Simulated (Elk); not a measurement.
# Collinear magnetic orders of CaFeAsF with Elk, part 2 of 2

Wanted: the moments of CaFeAsF and the energy of each order that was tried.

Elk 11.2.3 (patched build); PBE; all-electron APW+lo, Dirac cores, scalar-relativistic bands.

So far. Step 2 (Start 1: ferro ++): After 22 cycles the largest moment stands at 2.76 μB.

**3. Start 2: antiferro +-**

An opposed order shows whether the pairs that it reverses prefer unlike signs.

Input file elk.in:

```
tasks
  0

xctype
  20

rgkmax
  7.0

nempty
  8

swidth
  0.001837

reducebf
  0.5

epsengy
  1e-05

maxscl
  100

lmaxi
  3

spinpol
  .true.

sppath
  './'

avec
  7.43292779613 0.00000000000 0.00000000000
  0.00000000000 7.52352126655 0.00000000000
  0.00000000000 0.00000000000 17.04328496046

atoms
  4
  'Ca.in'
  2
  0.5000000000 0.0000000000 0.1440950000   0.000000 0.000000 0.000000
  0.0000000000 0.5000000000 0.8559050000   0.000000 0.000000 0.000000
  'Fe.in'
  2
  0.5000000000 0.5000000000 0.4918570000   0.000000 0.000000 -0.140000
  0.0000000000 0.0000000000 0.5081430000   0.000000 0.000000 0.140000
  'As.in'
  2
  0.5000000000 0.0000000000 0.6809000000   0.000000 0.000000 0.000000
  0.0000000000 0.5000000000 0.3191000000   0.000000 0.000000 0.000000
  'F.in'
  2
  0.5000000000 0.5000000000 0.0005490000   0.000000 0.000000 0.000000
  0.0000000000 0.0000000000 0.9994510000   0.000000 0.000000 0.000000

ngridk
  8 8 4
```

Run with:

```sh
$ OMP_NUM_THREADS=4 elk
```

Numbers of over 12 decimals in the logs are rounded to 6 here.

Log:

```text
Warning(init1): few empty states an atom for a second variation :    8.000000000
 they are its basis, with spin, DFT+U, afieldc (12 by default), in Hartree-Fock and RDMFT; 30 and more for pressures
Warning(gndstate): core states of species 3 leak from the muffin-tin :   0.1982622695E-03

--- INFO.OUT ---
┌─────────────────────────┐
│ Elk code version 11.2.3 │
└─────────────────────────┘

All units are atomic (Hartree, Bohr, etc.)

┌─────────────────────────────────────────────────┐
│ Ground-state run starting from atomic densities │
└─────────────────────────────────────────────────┘

Lattice vectors :
   7.432927796       0.000000000       0.000000000
   0.000000000       7.523521267       0.000000000
   0.000000000       0.000000000       17.04328496

Species : 1 (Ca)
 parameters loaded from : Ca.in
 name : calcium
 nuclear charge    :   -20.00000000
 electronic charge :    20.00000000
 atomic mass :    73057.72475
 muffin-tin radius :    2.400000000
 number of radial points in muffin-tin :    993
 inner part over the whole radius :   0.9970789793E-02
 number on inner part of muffin-tin    :    698
 approximate nuclear radius :   0.6614485811E-04
 number of mesh points to nuclear radius :    321
 atomic positions (lattice), magnetic fields (Cartesian) :
  1 :   0.25000000  0.25000000  0.14409500    0.00000000  0.00000000  0.00000000
  2 :  -0.25000000 -0.25000000 -0.14409500    0.00000000  0.00000000  0.00000000

Species : 2 (Fe)
 parameters loaded from : Fe.in
 name : iron
 nuclear charge    :   -26.00000000
 electronic charge :    26.00000000
 atomic mass :    101799.2075
 muffin-tin radius :    2.345721508
 number of radial points in muffin-tin :    993
 inner part over the whole radius :   0.9963325996E-02
 number on inner part of muffin-tin    :    700
 approximate nuclear radius :   0.7160107270E-04
 number of mesh points to nuclear radius :    332
 atomic positions (lattice), magnetic fields (Cartesian) :
  1 :   0.25000000 -0.25000000  0.49185700    0.00000000  0.00000000 -0.14000000
  2 :  -0.25000000  0.25000000 -0.49185700    0.00000000  0.00000000  0.14000000

Species : 3 (As)
 parameters loaded from : As.in
 name : arsenic
 nuclear charge    :   -33.00000000
 electronic charge :    33.00000000
 atomic mass :    136573.7220
 muffin-tin radius :    2.345721508
 number of radial points in muffin-tin :    993
 inner part over the whole radius :   0.9928426700E-02
 number on inner part of muffin-tin    :    702
 approximate nuclear radius :   0.7712558785E-04
 number of mesh points to nuclear radius :    342
 atomic positions (lattice), magnetic fields (Cartesian) :
  1 :   0.25000000  0.25000000 -0.31910000    0.00000000  0.00000000  0.00000000
  2 :  -0.25000000 -0.25000000  0.31910000    0.00000000  0.00000000  0.00000000

Species : 4 (F)
 parameters loaded from : F.in
 name : fluorine
 nuclear charge    :   -9.000000000
 electronic charge :    9.000000000
 atomic mass :    34631.97045
 muffin-tin radius :    2.000000000
 number of radial points in muffin-tin :    593
 inner part over the whole radius :   0.9949055222E-02
 number on inner part of muffin-tin    :    410
 approximate nuclear radius :   0.5278478738E-04
 number of mesh points to nuclear radius :    175
 atomic positions (lattice), magnetic fields (Cartesian) :
  1 :   0.25000000 -0.25000000  0.00054900    0.00000000  0.00000000  0.00000000
  2 :  -0.25000000  0.25000000 -0.00054900    0.00000000  0.00000000  0.00000000

Total number of atoms per unit cell :    8
Total muffin-tin volume :    399.0931870
 ratio of muffin-tin to unit cell volume :   0.4187356543

Spin treatment :
 spin-polarised
 global magnetic field (Cartesian) :    0.000000000       0.000000000       0.000000000
 collinear magnetisation in z-direction

Number of Bravais lattice symmetries :    8
Number of crystal symmetries         :    8
Crystal has inversion symmetry
Real symmetric eigensolver will be used

k-point grid :      8     8     4
k-point offset :    0.000000000       0.000000000       0.000000000
k-point set is reduced with full crystal symmetry group
Total number of k-points :       75

Muffin-tin radius times maximum |G+k| :    7.000000000
 using average radius
Maximum |G+k| for APW functions       :    3.079819117
Maximum (1/2)|G+k|²                   :    4.742642897
Maximum |G| for potential and density :    12.00000000
Constant for pseudocharge density :    7
 order of it for each species :   14  14  14  14
 order of it for pair densities of each species (exact exchange by exxq0 0: 14) :   11  10  10   6
Radial integration step length :    1

G-vector grid sizes :     30    30    70
Number of G-vectors :    27829

Maximum angular momentum used for
 APW functions            :    8
 outer part of muffin-tin :    6
 inner part of muffin-tin :    3

Number of empty states         :     64
Total number of valence states :    226
Total number of core states    :     80

Third-order local-orbitals added for an l without core states : T
Total number of local-orbitals :    124

Exchange-correlation functional :     20     0     0
 Perdew-Burke-Ernzerhof, Phys. Rev. Lett. 77, 3865 (1996)
 gradient requirement :    1
 generalised gradient approximation (GGA)

Smearing type :    3
 Fermi-Dirac
Smearing width :   0.1837000000E-02
Effective electronic temperature (K) :    580.0787206

Mixing type :    3
 Broyden mixing, J. Phys. A: Math. Gen. 17, L317 (1984)

Kohn-Sham potential initialised from atomic data

┌──────────────────────────────┐
│ Self-consistent loop started │
└──────────────────────────────┘

┌─────────────────┐
│ Loop number : 1 │
└─────────────────┘

Energies :
 Fermi                       :     0.89116449367214E-01
 sum of occupied eigenvalues :     -4999.0737489641
 electron kinetic            :      8781.9879421431
 core electron kinetic       :      7991.2809787531
 Coulomb                     :     -17037.913979336
 Coulomb potential           :     -13260.783558860
 nuclear-nuclear             :     -1111.7212252995
 electron-nuclear            :     -18623.531364439
 Hartree                     :      2697.3386104030
 Madelung                    :     -10407.522199906
 xc potential                :     -520.04976054635
 xc effective B-field        :    -0.193262
 external B-field            :      0.000000
 exchange                    :     -365.99609136793
 correlation                 :     -7.900877
 electron entropic           :    -0.15707913456336E-02
 total energy                :     -8629.8245767916
 (external B-field energy excluded from total)

Density of states at Fermi energy :    142.0516794
 (states/Hartree/unit cell)

Estimated indirect band gap :   0.7836674742E-03
 from k-point 16 to k-point 61
Estimated direct band gap   :   0.4855417239E-02
 at k-point 65

Charges :
 core                        :    80.00000000
 valence                     :    96.00000000
 interstitial                :    8.648489796
 muffin-tins (core leakage)
  species : 1 (Ca)
   atom 1                    :    18.08743554     ( -0.1989052372E-06)
   atom 2                    :    18.08743554     ( -0.1989052372E-06)
  species : 2 (Fe)
   atom 1                    :    25.20577734     ( -0.2244916217E-06)
   atom 2                    :    25.20577734     ( -0.2244916217E-06)
  species : 3 (As)
   atom 1                    :    31.17104888     (  0.2018961861E-03)
   atom 2                    :    31.17104888     (  0.2018961861E-03)
  species : 4 (F)
   atom 1                    :    9.211493343     ( -0.2954245417E-06)
   atom 2                    :    9.211493343     ( -0.2954245417E-06)
 total in muffin-tins        :    167.3515102
 total calculated charge     :    175.9992521
 total charge                :    176.0000000
 error                       :   0.7478623644E-03

Moments :
 interstitial                :   0.3262258232E-16
 muffin-tins
  species : 1 (Ca)
   atom 1                    :   0.1861725734E-04
   atom 2                    :  -0.1861725734E-04
  species : 2 (Fe)
   atom 1                    :    2.246054191
   atom 2                    :   -2.246054191
  species : 3 (As)
   atom 1                    :   0.5316892406E-02
   atom 2                    :  -0.5316892406E-02
  species : 4 (F)
   atom 1                    :  -0.1121899045E-02
   atom 2                    :   0.1121899045E-02
 total in muffin-tins        :  -0.4445228907E-15
 total moment                :  -0.4119003084E-15

[... earlier loops left out ...]

┌──────────────────┐
│ Loop number : 27 │
└──────────────────┘

Energies :
 Fermi                       :     0.211134
 sum of occupied eigenvalues :     -4980.0229130876
 electron kinetic            :      8774.6780344152
 core electron kinetic       :      7990.7641218122
 Coulomb                     :     -17030.503910465
 Coulomb potential           :     -13270.679619049
 nuclear-nuclear             :     -1111.7212252995
 electron-nuclear            :     -18598.539508417
 Hartree                     :      2679.7568232514
 Madelung                    :     -10395.164100940
 xc potential                :     -483.76797038714
 xc effective B-field        :    -0.253358
 external B-field            :      0.000000
 exchange                    :     -364.96763434095
 correlation                 :     -7.889436
 electron entropic           :    -0.15231191149655E-02
 total energy                :     -8628.6844697892
 (external B-field energy excluded from total)

Density of states at Fermi energy :    138.5149867
 (states/Hartree/unit cell)

Estimated indirect band gap :   0.9599905761E-03
 from k-point 72 to k-point 66
Estimated direct band gap   :   0.1031518045E-01
 at k-point 73

Charges :
 core                        :    80.00000000
 valence                     :    96.00000000
 interstitial                :    9.329587104
 muffin-tins (core leakage)
  species : 1 (Ca)
   atom 1                    :    18.17272261     ( -0.1987492269E-06)
   atom 2                    :    18.17272261     ( -0.1987492269E-06)
  species : 2 (Fe)
   atom 1                    :    24.74735609     ( -0.2244915223E-06)
   atom 2                    :    24.74735609     ( -0.2244915223E-06)
  species : 3 (As)
   atom 1                    :    31.38234731     (  0.1982622695E-03)
   atom 2                    :    31.38234731     (  0.1982622695E-03)
  species : 4 (F)
   atom 1                    :    9.032780439     ( -0.2954229954E-06)
   atom 2                    :    9.032780439     ( -0.2954229954E-06)
 total in muffin-tins        :    166.6704129
 total calculated charge     :    175.9992620
 total charge                :    176.0000000
 error                       :   0.7379813307E-03

Moments :
 interstitial                :   0.2334013589E-18
 muffin-tins
  species : 1 (Ca)
   atom 1                    :   0.1266277726E-03
   atom 2                    :  -0.1266277726E-03
  species : 2 (Fe)
   atom 1                    :    2.554300432
   atom 2                    :   -2.554300432
  species : 3 (As)
   atom 1                    :   0.2504698788E-02
   atom 2                    :  -0.2504698788E-02
  species : 4 (F)
   atom 1                    :  -0.1965045813E-02
   atom 2                    :   0.1965045813E-02
 total in muffin-tins        :  -0.4449565716E-15
 total moment                :  -0.4447231702E-15

┌──────────────────────────────┐
│ Self-consistent loop stopped │
└──────────────────────────────┘

Warning : core states of species 3 leak from the muffin-tin :   0.1982622695E-03

Wrote STATE.OUT
```

Run time: 25 min. Hardware: 4 threads of Arm Neoverse V2, shared host; peak memory 0.6 GiB; 1.6 h of CPU time.

Spin moment in the muffin-tin sphere by atom:

```
atom  spin moment in the muffin-tin sphere (μB)
 Ca1                                       0.00
 Ca2                                       0.00
 Fe3                                       2.55
 Fe4                                      -2.55
 As5                                       0.00
 As6                                       0.00
  F7                                       0.00
  F8                                       0.00
```

This step gave:

```
density of states at the Fermi level : 5.090 states/eV/cell
moment between the spheres           : 0 μB
magnetization                        : 0 μB
final state                          : antiferromagnetic
```

It lies 35.6 meV a seeded atom under the first start, and its largest moment is 2.55 μB against 2.76 μB.

**4. Run 3 (no spin polarisation)**

A run without seeds gives the energy of the state without moments.

Edit elk.in of step 3 so:

```diff
@@ -15,5 +15,2 @@
 
-reducebf
-  0.5
-
 epsengy
@@ -26,5 +23,2 @@
   3
-
-spinpol
-  .true.
 
@@ -46,4 +40,4 @@
   2
-  0.5000000000 0.5000000000 0.4918570000   0.000000 0.000000 -0.140000
-  0.0000000000 0.0000000000 0.5081430000   0.000000 0.000000 0.140000
+  0.5000000000 0.5000000000 0.4918570000   0.000000 0.000000 0.000000
+  0.0000000000 0.0000000000 0.5081430000   0.000000 0.000000 0.000000
   'As.in'
```

Run with:

```sh
$ OMP_NUM_THREADS=4 elk
```

Log:

```text
Warning(gndstate): core states of species 3 leak from the muffin-tin :   0.1973773737E-03

--- INFO.OUT ---
┌─────────────────────────┐
│ Elk code version 11.2.3 │
└─────────────────────────┘

All units are atomic (Hartree, Bohr, etc.)

┌─────────────────────────────────────────────────┐
│ Ground-state run starting from atomic densities │
└─────────────────────────────────────────────────┘

Lattice vectors :
   7.432927796       0.000000000       0.000000000
   0.000000000       7.523521267       0.000000000
[...]
atom 2                    :    31.34542240     (  0.1973773737E-03)
  species : 4 (F)
   atom 1                    :    9.032579152     ( -0.2954231211E-06)
   atom 2                    :    9.032579152     ( -0.2954231211E-06)
 total in muffin-tins        :    166.6888019
 total calculated charge     :    175.9992567
 total charge                :    176.0000000
 error                       :   0.7432681484E-03

┌──────────────────────────────┐
│ Self-consistent loop stopped │
└──────────────────────────────┘

Warning : core states of species 3 leak from the muffin-tin :   0.1973773737E-03

Wrote STATE.OUT

[key lines of the parts left out:]
total energy                :     -8628.6542860534
```

It took 2.3 min on 4 threads; peak memory 0.22 GiB; 9.2 min of CPU time.

Numbers from this step:

* density of states at the Fermi level: 6.442 states/eV/cell
* final state: non-magnetic (no spin polarisation)

It lies 375 meV a seeded atom over the first start.

**5. Ranking**

These are free energies at a smearing of 0.05 eV, so its entropy term is in the differences. They are divided by the number of seeded atoms, so that cells of unlike size compare.

Orders:

```
               start        final state  typed order kept  energy over the lowest (meV a seeded atom)  largest sphere moment (μB)  net moment (μB a primitive cell)  DOS at the Fermi level (states/eV a primitive cell)  mesh matched  CPU time (s)
            ferro ++      ferromagnetic               yes                                       35.58                       2.765                              5.69                                                5.446           yes          4673
        antiferro +-  antiferromagnetic               yes                                           0                       2.554                                 0                                                 5.09           yes          5918
no spin polarisation       non-magnetic                 -                                       410.7                           0                                 0                                                6.442           yes           550
```

**6. What came out**

| Item | Value |
| --- | --- |
| lowest state found | antiferromagnetic (typed antiferro +-) |
| largest site moment | 2.55 μB |
| next state | ferromagnetic, 35.6 meV a seeded atom higher |
| energy gained by spin polarisation | 411 meV a seeded atom |

**Reading.** The lowest state found is antiferromagnetic, reached from the start antiferro +-, with moments up to 2.55 μB. The next state costs 36 meV a seeded atom. Forming the largest moments gains far more than ordering them, so they should outlast the ordering temperature. Only 3 starts are shown; other collinear patterns, canted and longer-period orders are not. With a GGA and lmaxo under 10 this build's totals carry angular errors that reach some ten meV an atom in oxides, so smaller differences are in doubt.

[Logs and program files are shortened in this print: banners, set-up blocks, solver, clock and traceback lines can be left out without a mark of their own.]

[Logs are printed without paths, hosts, clocks, repeated set-up lines and the standing remarks that a program may print on its own settings, such as how far it seeks lower states.]

[Hosts, paths, dates, database ids (printed as entryN), source tags and the programs' standing remarks are cut or masked in the printed files.]

[Where a cell is said to come from a database of computed structures, the database is the Materials Project.]
